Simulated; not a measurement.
# What other settings do to the phonons of TiNi (Pm-3m)

Wanted: the effect of changed and faulty phonon settings on TiNi (Pm-3m).

Method: DFT PBEsol, scalar-relativistic, plane waves, PAW.

## (1) Set-up

It takes space group Pm-3m (No. 221, cubic). Conventional cell: a = 2.970 Å, b = 2.970 Å, c = 2.970 Å, α = 90.00°, β = 90.00°, γ = 90.00°. Ti has 8 Ni at 2.57 Å nearest. Nearest to Ni lie 8 Ti at 2.57 Å. Farther neighbours are not listed.

## (2) Zone-centre response

The cell comes from relaxations at this level that are not shown. The zone centre comes first: it holds the modes that light can see, as far as symmetry allows. No field response is asked, since the mesh shows no gap.

Contents of input.yaml:

```yaml
crystal:
  lattice:
    - [2.9696097514, 0.0, 0.0]
    - [0.0, 2.9696097514, 0.0]
    - [0.0, 0.0, 2.9696097514]
  atoms:
    - { symbol: Ti, position: [0.5, 0.5, 0.5] }
    - { symbol: Ni, position: [0.0, 0.0, 0.0] }
kpoints:
  mp_grid: { grid: [12, 12, 12] }
hamiltonian:
  xc: pbesol
scf:
  occupations: { method: methfessel_paxton, width: 0.15 }
output:
  eigenvalues: true
phonons:
  method: dfpt
```

Started as:

```sh
$ dft run input.yaml --threads 4 --pin off --max-ram 7168MiB --backend cpu --events-out ev --progress --plain --runs-dir out
```

Numbers of over 12 decimals in the logs are rounded to 6 here.

What it wrote:

```text
Engine: dft, aarch64-unknown-linux-gnu
Pseudopotentials: kind: paw
Pseudopotential: Ti, paw, valence charge 12, recommended cutoff 420 eV (normal), Ti.paw
Pseudopotential: Ni, paw, valence charge 18, recommended cutoff 420 eV (normal), Ni.paw
Functional definition: PBEsol
  exchange = pbesol_x
  correlation = pbesol_c
Crystal: 2 atoms, lattice volume = 26.188 Å³
Basis set: ecut = 420 eV, 485 PW (Γ), exchange–correlation on 40×40×40 points (8 copies of the dense FFT grid, shifted against one another)
Bands: 19, of which v1, the nominal top of the filled ones, is band 15 counted from 1 (14 counted from 0)
Symmetry: 48 space group operations
k-points: 196 of 1728 (irreducible under 8 space group operations, time reversal used)
Non-local potential: Ti, projectors of the file, l = 0: 3, l = 1: 2, l = 2: 3, l = 3: 1
Non-local potential: Ni, projectors of the file, l = 0: 3, l = 1: 2, l = 2: 3, l = 3: 1
PAW form: soft (Blöchl's): semilocal exchange-correlation on the pseudo side does not see the compensation charge
PAW frozen core: Ti, regenerated for the run's functional, and the local potential with it (the file was generated under x = pbe(κ = 0.804, μ = 0.219515), c = pbe(β = 0.066725))
PAW frozen core: Ni, regenerated for the run's functional, and the local potential with it (the file was generated under x = pbe(κ = 0.804, μ = 0.219515), c = pbe(β = 0.066725))
PAW one-centre angular grid: Ti, 590 points (default); XC on 64 Gauss nodes
PAW one-centre angular grid: Ni, 590 points (default); XC on 64 Gauss nodes
Initial density: superposition of atomic densities (neutral atoms: chi_scale 0, normalization atom), corrected by the library's trained network
Initial wavefunctions: pseudopotential atomic-orbital guess
Functional: x = pbesol(κ = 0.804, μ = 0.123457), c = pbesol(β = 0.046)
SCF iter   1: F=—  HF=-8279.616033 eV  |F-HF|=—  |Δ(HF+E_count)|=         —  Δρ=2.95e-2  dr2=1.51e-1  ethr=1.77e-3  ⟨swp⟩=4.0  Hψ=13662  notcnv=0
preconditioner: auto → none  [metal: Δε(μ)=0.014 eV  Ē_g=4.147 eV  σ=0.150 eV  W_gap=0.08  n_scr=6 (ndim 8)  ℏωp=27.2 eV  f_vac=0.000  D(μ)=3.31/eV (n_scr^D=56)  sad-step TF]
SCF iter   2: F=—  HF=-8279.602519 eV  |F-HF|=—  |Δ(HF+E_count)|=   1.35e-2  S|Δr|=    0.00e0  Δρ=9.01e-3  dr2=1.67e-2  ethr=5.04e-4  ⟨swp⟩=2.0  Hψ=5913  notcnv=0
SCF iter   3: F=—  HF=-8279.600989 eV  |F-HF|=—  |Δ(HF+E_count)|=   1.53e-3  S|Δr|=    0.00e0  Δρ=1.82e-3  dr2=6.65e-4  ethr=5.56e-5  ⟨swp⟩=1.0  Hψ=3725  notcnv=0
SCF iter   4: F=—  HF=-8279.600935 eV  |F-HF|=—  |Δ(HF+E_count)|=   5.39e-5  S|Δr|=    0.00e0  Δρ=1.82e-4  dr2=2.54e-6  ethr=2.22e-6  ⟨swp⟩=1.5  Hψ=4082  notcnv=0
SCF iter   5: F=—  HF=-8279.600941 eV  |F-HF|=—  |Δ(HF+E_count)|=   6.02e-6  S|Δr|=    0.00e0  Δρ=2.76e-5  dr2=9.52e-8  ethr=8.47e-9  ⟨swp⟩=2.1  Hψ=6678  notcnv=0
SCF iter   6: F=—  HF=-8279.600941 eV  |F-HF|=—  |Δ(HF+E_count)|=   1.78e-8  S|Δr|=    0.00e0  Δρ=1.15e-5  dr2=2.19e-8  ethr=3.17e-10  ⟨swp⟩=2.1  Hψ=6657  notcnv=0
SCF iter   7: F=—  HF=-8279.600941 eV  |F-HF|=—  |Δ(HF+E_count)|=   4.27e-9  S|Δr|=    0.00e0  Δρ=7.76e-7  dr2=1.35e-10  ethr=7.29e-11  ⟨swp⟩=2.0  Hψ=4978  notcnv=0
SCF iter   8: F=-8279.600941 eV  HF=-8279.600941 eV  |F-HF|=1.82e-12  |Δ(HF+E_count)|=  9.09e-12  S|Δr|=    0.00e0  Δρ=9.87e-8  dr2=1.95e-12  ethr=1.00e-12  ⟨swp⟩=5.4  Hψ=16543  notcnv=0
SCF 1 converged in 8 iterations: F = -8279.600941 eV  dr2 = 1.95e-12
  greatest PAW one-centre occupation: 1.001 electrons in one spin orbital (limit 2), on the Ni atom at site 1 (counted from 0), in its partial waves of l = 1
DFPT response loops at Γ: preconditioner auto → Kerker (q_TF=auto, 2.791 Å⁻¹) (partly filled bands, converged f_vac=0.000); β = 1.00, the filter's whole step (`scf.mixing.beta` (0.50) is not read by the response loops under this deck's `scf.mixing.preconditioner`; to damp them name `kerker` or `kerker_dos`, under which they read `scf.mixing.beta`, and type it under 1.00, their step now; both keys bind the ground state too); Broyden in place of MSR1
SCF converged after 8 iterations
Stability not checked: this state was not tested for a lower state beside it, because cold or Methfessel-Paxton smearing, or corrected tetrahedra, fill the levels in a way that the test cannot read (fill_not_monotonic; see scf.lower_state_search)
Free energy (F): -8279.600941 eV
Harris-Foulkes:  -8279.600941 eV  (|F-HF|=1.82e-12)
Internal energy: -8279.596574 eV  (E = F + TS)
E sigma→0 (E₀):  -8279.599850 eV
Entropy (-TS):   -0.004367 eV (-2.184 meV/atom)
Fermi energy:    16.723694 eV
Step filling:    the computed levels leave a gap of 0.0000 eV = 0.0 smearing widths at the electron count; against every level under it full and every level over it empty, smearing changes F+E_penalty+E_count by -1.884 meV and its σ→0 estimate by -0.792 meV
--- Per-component energies (eV) ---
  E_band       = -437.681260
  E_kinetic    = 557.321317
  E_local      = -4530.926704  (includes V_loc(G=0)·N_el)
  E_nonlocal   = 642.820910
  E_hartree    = 1908.563986
  E_xc         = -182.564775
  E_vxc        = -232.674105  (∫ρ·V_xc dr)
  E_paw        = -2615.826451  (= ΣΔE_a)
  E_vpaw       = -691.351294  (= ΣTr[D̂ρ^β])
  E_aug_tail   = 0.000554  (compensation charges beyond the density's cutoff)
  E_ewald      = -4059.322083
  E_core_change = 0.336673  (= ΣΔE_core)
  E_smearing   = -0.004367  (= −TS)
  E_closure    = 0.000000  (closes the sum)
  Σ components = -8279.600941   (vs F -8279.600941, Δ=0.00e0)
--- Band table (eV; the first three rows and the last of 196) ---
  k-point 0: bands = [... 11 lower, 14.6610, 14.6610, 14.6610, 17.1747, 17.1747, 19.4041, 19.4041, 19.4041]
  k-point 1: bands = [... 11 lower, 14.6512, 14.6512, 14.6806, 17.1149, 17.1981, 19.2135, 19.2135, 19.3804]
  k-point 2: bands = [... 11 lower, 14.6261, 14.6261, 14.7353, 16.9412, 17.2369, 18.7561, 18.7561, 19.3144]
  k-point 195: bands = [... 11 lower, 14.4703, 14.4703, 14.4703, 15.4177, 15.4177, 19.9565, 19.9565, 22.9456]
--- Phonons (Γ-DFPT): 2 representative perturbations + reference, on 196 of 1728 k-points (Σ response iterations 7) ---
  k mesh reduced under 8 symmetry operations, with k and −k counted as one. Each operation leaves every solved perturbation unchanged. A smaller set is not used because it would not reduce the number of displacements times k-points to solve
  ASR residual: 9.206e-5 → 0.000e0 eV/Å²; symmetrization residual: 5.168e-6 eV/Å²
  ASR residual per site (eV/Å²): 3.19e-5 9.21e-5
  Γ frequencies (cm⁻¹): 0.00 0.00 0.00 214.90 214.90 214.90
  non-analytic LO–TO correction: not included (Born effective charges unavailable; polar crystals: no LO–TO splitting at Γ)
```

Run time: 7.3 s. Hardware: 4 threads of Arm Neoverse V2, shared host; peak memory 0.61 GiB; 24 s of CPU time.

This run has no spin polarisation, although Ni can carry a moment.

Numbers from this step:

| Item | Value |
| --- | --- |
| volume per atom | 13.09 Å³ |
| gap on the k-mesh | 0 eV |
| sum-rule residual before enforcement | 9.21e-5 eV/Å² |
| point group | m-3m |
| highest optical mode at the zone centre (no LO-TO term) | 214.9 cm⁻¹ |
| lowest optical zone-centre mode | 214.9 cm⁻¹ |

Patterns of degenerate modes are one choice out of their space. Modes at Γ, with each element's share of the kinetic energy:

```csv
mode,frequency (cm⁻¹),symmetry,Ti %,Ni %
1,0.0,acoustic,45,55
2,0.0,acoustic,45,55
3,0.0,acoustic,45,55
4,214.9,T1u,55,45
5,214.9,T1u,55,45
6,214.9,T1u,55,45
```

Displacements in mode 6 (214.9 cm⁻¹), the largest set to 1:
```
Ti1  0.00  0.00  1.00
Ni2  0.00  0.00 -0.82
```

Before it was imposed, the acoustic sum rule was missed by 9.2e-5 eV/Å². Small misses are needed for a sound result but don't prove that mesh and cutoff are converged. The lowest optical mode is real, 215 cm⁻¹.

## (3) Response at finite wavevector

Stability and thermal properties need the whole zone. Linear response on a 4×4×4 q mesh gives force constants as far as a supercell of that size would.

input.yaml, as its differences from that of step 2:

```diff
@@ -18 +18,8 @@
   method: dfpt
+  qmesh: [4, 4, 4]
+  temperatures: { t_max: 1000, t_step: 50 }
+  qpath:
+    path:
+      - [[0.0, 0.0, 0.0], [0.0, 0.5, 0.0], [0.5, 0.5, 0.0], [0.0, 0.0, 0.0], [0.5, 0.5, 0.5], [0.0, 0.5, 0.0]]
+      - [[0.5, 0.5, 0.5], [0.5, 0.5, 0.0]]
+    npoints: 10
```

What it wrote:

```text
[...]
Crystal: 2 atoms, lattice volume = 26.188 Å³
Basis set: ecut = 420 eV, 485 PW (Γ), exchange–correlation on 40×40×40 points (8 copies of the dense FFT grid, shifted against one another)
Bands: 19, of which v1, the nominal top of the filled ones, is band 15 counted from 1 (14 counted from 0)
Symmetry: 48 space group operations
k-points: 84 of 1728
[...]
SCF iter   1: F=—  HF=-8279.616040 eV  |F-HF|=—  |Δ(HF+E_count)|=         —  Δρ=2.95e-2  dr2=1.51e-1  ethr=1.77e-3  ⟨swp⟩=4.1  Hψ=5869  notcnv=0
[...]
SCF iter   8: F=-8279.600941 eV  HF=-8279.600941 eV  |F-HF|=1.82e-12  |Δ(HF+E_count)|=  7.28e-12  S|Δr|=    0.00e0  Δρ=9.71e-8  dr2=1.89e-12  ethr=1.00e-12  ⟨swp⟩=5.4  Hψ=7049  notcnv=0
SCF 1 converged in 8 iterations: F = -8279.600941 eV  dr2 = 1.89e-12
[...]
iter 1 solved again at ethr=1.20e-9 eV; its pass at ethr=3.10e-3 eV (dr2=3.61e-7 eV) is discarded
[...]
SCF iter   3: F=-8279.600941 eV  HF=-8279.600941 eV  |F-HF|=1.27e-11  |Δ(HF+E_count)|=    0.00e0  S|Δr|=    0.00e0  Δρ=2.12e-7  dr2=9.86e-12  ethr=1.00e-12  ⟨swp⟩=1.8  Hψ=3874  notcnv=0
SCF 2 converged in 3 iterations: F = -8279.600941 eV  dr2 = 9.86e-12
phonons: the bands overlap, so this run is a metal and interpolates without the dipole-dipole term. If the crystal is really an insulator or semiconductor, its LO-TO splitting is missing
NSCF: frozen V_eff on 84 k-points
[...]
DFPT response loops at q = (0, 0, 0) (fractional): preconditioner auto → Kerker (q_TF=auto, 2.791 Å⁻¹) (partly filled bands, converged f_vac=0.000); β = 1.00, the filter's whole step (`scf.mixing.beta` (0.50) is not read by the response loops under this deck's `scf.mixing.preconditioner`; to damp them name `kerker` or `kerker_dos`, under which they read `scf.mixing.beta`, and type it under 1.00, their step now; both keys bind the ground state too); Broyden in place of MSR1
[...]
SCF converged after 8 iterations
[...]
Free energy (F): -8279.600941 eV
[...]
Internal energy: -8279.596574 eV  (E = F + TS)
E sigma→0 (E₀):  -8279.599850 eV
Entropy (-TS):   -0.004367 eV (-2.184 meV/atom)
Fermi energy:    16.723694 eV
[...]
--- Band table (eV; the first three rows and the last of 84) ---
  k-point 0: bands = [... 11 lower, 14.6610, 14.6610, 14.6610, 17.1747, 17.1747, 19.4041, 19.4041, 19.4041]
  k-point 1: bands = [... 11 lower, 14.6512, 14.6512, 14.6806, 17.1149, 17.1981, 19.2135, 19.2135, 19.3804]
  k-point 2: bands = [... 11 lower, 14.6261, 14.6261, 14.7353, 16.9412, 17.2369, 18.7561, 18.7561, 19.3144]
  k-point 83: bands = [... 11 lower, 14.4703, 14.4703, 14.4703, 15.4177, 15.4177, 19.9565, 19.9565, 22.9456]
--- Phonons (Γ-DFPT): 2 representative perturbations + reference (Σ response iterations 7) ---
  ASR residual: 9.372e-5 → 0.000e0 eV/Å²; symmetrization residual: 4.774e-6 eV/Å²
  ASR residual per site (eV/Å²): 3.13e-5 9.37e-5
  Γ frequencies (cm⁻¹): 0.00 0.00 0.00 214.90 214.90 214.90
--- Phonons (arbitrary-q DFPT): 10 irreducible q on the 4×4×4 mesh ---
  q = [0.0000, 0.0000, 0.0000] (star 1, of the zone-centre solve; hermiticity 2.13e-6, symmetrization 3.12e-12): 0.00 0.00 0.00 214.90 214.90 214.90
  q = [0.0000, 0.0000, 0.2500] (star 6, 4 solved perturbations in 1848 linear systems a pass and spin channel, the states on 588 of 1728 k-point pairs; hermiticity 2.35e-6, symmetrization 8.89e-13): 67.75 67.75 105.37 199.41 199.41 213.18
[...]
q = [0.0000, 0.2500, -0.5000] (star 12, 6 solved perturbations on 588 of 1728 k-point pairs; hermiticity 7.80e-7, symmetrization 2.60e-7): -55.82 59.13 124.57 156.52 220.98 281.63
[...]
sum rule: each row above includes the acoustic sum rule's correction from the zone centre's row sums; it moved no ω² by more than (0.66 cm⁻¹)²
  mesh force constants: q→R imaginary residual 2.25e-18; ASR residual 9.372e-5 → 0.000e0 eV/Å²; symmetrization residual 5.329e-15 eV/Å²
  interpolated dispersion: 62 rows × 6 modes
  density of states and harmonic sums: on the 24×24×24 q-mesh, interpolated from the force constants of a 4×4×4 supercell (no non-analytic term)
  largest difference from the sums on the solved wave vectors: F 2.64e-2 eV, S 2.86e-5 and C_V 3.86e-6 eV/K
  zero-point energy: 0.050545 eV/cell   skipped modes (ω ≤ 0): 438, of them read as no rigid motion or as one in doubt: 435 (9.897e-1 modes/cell left out, lowest -93.07 cm⁻¹)   left out of the sums: 1.65e-1 of the cell's modes: C_V's classical limit lies that fraction below 3 k_B per atom; for a crystal, a wire or a layer, F and S can be off by more, and a phonons.interpolated_qmesh denser along its periods is the remedy for the sampling
```

It took 3.5 min on 4 threads; peak memory 1.6 GiB; 13 min of CPU time.

This step gave:

| Property | Result |
| --- | --- |
| sum-rule residual before enforcement | 9.37e-5 eV/Å² |
| lowest frequency on the path | -93.07 cm⁻¹ |
| highest frequency on the path or at a solved wavevector | 289.8 cm⁻¹ |
| lowest mode on the q mesh (acoustic modes at Γ apart) | -93.07 cm⁻¹ |

Frequencies (cm⁻¹) solved at each irreducible wavevector; negative means imaginary. Frequencies by wavevector, by row:

```csv
q in reciprocal lattice units,star,mode 1,mode 2,mode 3,mode 4,mode 5,mode 6
0 0 0,1,0,0,0,214.9,214.9,214.9
0 0 0.25,6,67.8,67.8,105.4,199.4,199.4,213.2
0 0 -0.5,3,93.4,132.8,132.8,164.1,164.1,289.8
0 0.25 0.25,12,-31.9,80.8,94,181,212.8,221.1
0 0.25 -0.5,12,-55.8,59.1,124.6,156.5,221,281.6
0 -0.5 -0.5,3,-93.1,-93.1,110.3,151.3,268.7,268.7
0.25 0.25 0.25,8,-59.8,53.4,53.4,211.5,211.5,217.5
0.25 0.25 -0.5,12,-76.8,50.9,106.1,193.6,210.4,273.6
0.25 -0.5 -0.5,6,-39.4,-39.4,94.9,182.8,266.8,266.8
-0.5 -0.5 -0.5,1,54.2,54.2,54.2,262.3,262.3,262.3
```

Symmetry leaves 10 wavevectors to solve. The lowest mode among them, the acoustic zeros apart, lies at q = (0, -0.5, -0.5) and is imaginary, 93.1i cm⁻¹, so the energy falls along it.

## (4) Test: field response on

The change under test: field response on. The response to a static field needs a gap. Against the base run the input also has no q mesh and a cap on SCF iterations.

input.yaml, the sections that differ from step 3:

```yaml
scf:
  occupations: { method: methfessel_paxton, width: 0.15 }
  max_iter: 80
phonons:
  method: dfpt
  dielectric: true
  rigid_motions: translations
# crystal, kpoints, hamiltonian, output: as in step 3
```

What it wrote:

```text
Engine: dft, aarch64-unknown-linux-gnu
Pseudopotentials: kind: paw
Pseudopotential: Ti, paw, valence charge 12, recommended cutoff 420 eV (normal), Ti.paw
Pseudopotential: Ni, paw, valence charge 18, recommended cutoff 420 eV (normal), Ni.paw
Functional definition: PBEsol
  exchange = pbesol_x
  correlation = pbesol_c
Crystal: 2 atoms, lattice volume = 26.188 Å³
Basis set: ecut = 420 eV, 485 PW (Γ), exchange–correlation on 40×40×40 points (8 copies of the dense FFT grid, shifted against one another)
Bands: 19, of which v1, the nominal top of the filled ones, is band 15 counted from 1 (14 counted from 0)
Symmetry: 48 space group operations
k-points: 196 of 1728 (irreducible under 8 space group operations, time reversal used)
Non-local potential: Ti, projectors of the file, l = 0: 3, l = 1: 2, l = 2: 3, l = 3: 1
Non-local potential: Ni, projectors of the file, l = 0: 3, l = 1: 2, l = 2: 3, l = 3: 1
PAW form: soft (Blöchl's): semilocal exchange-correlation on the pseudo side does not see the compensation charge
PAW frozen core: Ti, regenerated for the run's functional, and the local potential with it (the file was generated under x = pbe(κ = 0.804, μ = 0.219515), c = pbe(β = 0.066725))
PAW frozen core: Ni, regenerated for the run's functional, and the local potential with it (the file was generated under x = pbe(κ = 0.804, μ = 0.219515), c = pbe(β = 0.066725))
PAW one-centre angular grid: Ti, 590 points (default); XC on 64 Gauss nodes
PAW one-centre angular grid: Ni, 590 points (default); XC on 64 Gauss nodes
Initial density: superposition of atomic densities (neutral atoms: chi_scale 0, normalization atom), corrected by the library's trained network
Initial wavefunctions: pseudopotential atomic-orbital guess
Functional: x = pbesol(κ = 0.804, μ = 0.123457), c = pbesol(β = 0.046)
SCF iter   1: F=—  HF=-8279.616033 eV  |F-HF|=—  |Δ(HF+E_count)|=         —  Δρ=2.95e-2  dr2=1.51e-1  ethr=1.77e-3  ⟨swp⟩=4.0  Hψ=13662  notcnv=0
preconditioner: auto → none  [metal: Δε(μ)=0.014 eV  Ē_g=4.147 eV  σ=0.150 eV  W_gap=0.08  n_scr=6 (ndim 8)  ℏωp=27.2 eV  f_vac=0.000  D(μ)=3.31/eV (n_scr^D=56)  sad-step TF]
SCF iter   2: F=—  HF=-8279.602519 eV  |F-HF|=—  |Δ(HF+E_count)|=   1.35e-2  S|Δr|=    0.00e0  Δρ=9.01e-3  dr2=1.67e-2  ethr=5.04e-4  ⟨swp⟩=2.0  Hψ=5913  notcnv=0
SCF iter   3: F=—  HF=-8279.600989 eV  |F-HF|=—  |Δ(HF+E_count)|=   1.53e-3  S|Δr|=    0.00e0  Δρ=1.82e-3  dr2=6.65e-4  ethr=5.56e-5  ⟨swp⟩=1.0  Hψ=3725  notcnv=0
SCF iter   4: F=—  HF=-8279.600935 eV  |F-HF|=—  |Δ(HF+E_count)|=   5.39e-5  S|Δr|=    0.00e0  Δρ=1.82e-4  dr2=2.54e-6  ethr=2.22e-6  ⟨swp⟩=1.5  Hψ=4082  notcnv=0
SCF iter   5: F=—  HF=-8279.600941 eV  |F-HF|=—  |Δ(HF+E_count)|=   6.02e-6  S|Δr|=    0.00e0  Δρ=2.76e-5  dr2=9.52e-8  ethr=8.47e-9  ⟨swp⟩=2.1  Hψ=6678  notcnv=0
SCF iter   6: F=—  HF=-8279.600941 eV  |F-HF|=—  |Δ(HF+E_count)|=   1.78e-8  S|Δr|=    0.00e0  Δρ=1.15e-5  dr2=2.19e-8  ethr=3.17e-10  ⟨swp⟩=2.1  Hψ=6657  notcnv=0
SCF iter   7: F=—  HF=-8279.600941 eV  |F-HF|=—  |Δ(HF+E_count)|=   4.27e-9  S|Δr|=    0.00e0  Δρ=7.76e-7  dr2=1.35e-10  ethr=7.29e-11  ⟨swp⟩=2.0  Hψ=4978  notcnv=0
SCF iter   8: F=-8279.600941 eV  HF=-8279.600941 eV  |F-HF|=1.82e-12  |Δ(HF+E_count)|=  9.09e-12  S|Δr|=    0.00e0  Δρ=9.87e-8  dr2=1.95e-12  ethr=1.00e-12  ⟨swp⟩=5.4  Hψ=16543  notcnv=0
SCF 1 converged in 8 iterations: F = -8279.600941 eV  dr2 = 1.95e-12
[...]
Step failed. What follows is not a result of the run: it is the report of the last solve that finished, which converged after 8 SCF iterations.
Free energy (F): -8279.600941 eV
Harris-Foulkes:  -8279.600941 eV  (|F-HF|=1.82e-12)
Internal energy: -8279.596574 eV  (E = F + TS)
E sigma→0 (E₀):  -8279.599850 eV
Entropy (-TS):   -0.004367 eV (-2.184 meV/atom)
Fermi energy:    16.723694 eV
Step filling:    the computed levels leave a gap of 0.0000 eV = 0.0 smearing widths at the electron count; against every level under it full and every level over it empty, smearing changes F+E_penalty+E_count by -1.884 meV and its σ→0 estimate by -0.792 meV
--- Per-component energies (eV) ---
  E_band       = -437.681260
  E_kinetic    = 557.321317
  E_local      = -4530.926704  (includes V_loc(G=0)·N_el)
  E_nonlocal   = 642.820910
  E_hartree    = 1908.563986
  E_xc         = -182.564775
  E_vxc        = -232.674105  (∫ρ·V_xc dr)
  E_paw        = -2615.826451  (= ΣΔE_a)
  E_vpaw       = -691.351294  (= ΣTr[D̂ρ^β])
  E_aug_tail   = 0.000554  (compensation charges beyond the density's cutoff)
  E_ewald      = -4059.322083
  E_core_change = 0.336673  (= ΣΔE_core)
  E_smearing   = -0.004367  (= −TS)
  E_closure    = 0.000000  (closes the sum)
  Σ components = -8279.600941   (vs F -8279.600941, Δ=0.00e0)
--- Band table (eV; the first three rows and the last of 196) ---
  k-point 0: bands = [... 11 lower, 14.6610, 14.6610, 14.6610, 17.1747, 17.1747, 19.4041, 19.4041, 19.4041]
  k-point 1: bands = [... 11 lower, 14.6512, 14.6512, 14.6806, 17.1149, 17.1981, 19.2135, 19.2135, 19.3804]
  k-point 2: bands = [... 11 lower, 14.6261, 14.6261, 14.7353, 16.9412, 17.2369, 18.7561, 18.7561, 19.3144]
  k-point 195: bands = [... 11 lower, 14.4703, 14.4703, 14.4703, 15.4177, 15.4177, 19.9565, 19.9565, 22.9456]
End of that report.
Error: Γ-DFPT ε∞ and Z* are undefined for a ground state with partly filled bands, as here, since free carriers in a crystal screen a static homogeneous field. In a gapped crystal the cause is smearing tails, as with the default Fermi–Dirac width of 0.1 eV at gaps under some 2 eV. If the crystal has a gap, set `scf.occupations.method: fixed`, or, in a phonon run without `phonons.dynamical_quadrupoles`, leave `phonons [...]
```

Wall time 1.5 s (4 threads); peak memory 0.38 GiB.

The run ended with an error after its SCF cycle had converged; no result of it is taken.

The fault put into the input: a field response asked of a metal.

(Continued in part 2 of 2.)

[Logs are printed without paths, hosts, clocks, repeated set-up lines and the standing remarks that a program may print on its own settings, such as how far it seeks lower states.]

[Hosts, paths, dates, database ids (printed as entryN), source tags and the programs' standing remarks are cut or masked in the printed files.]
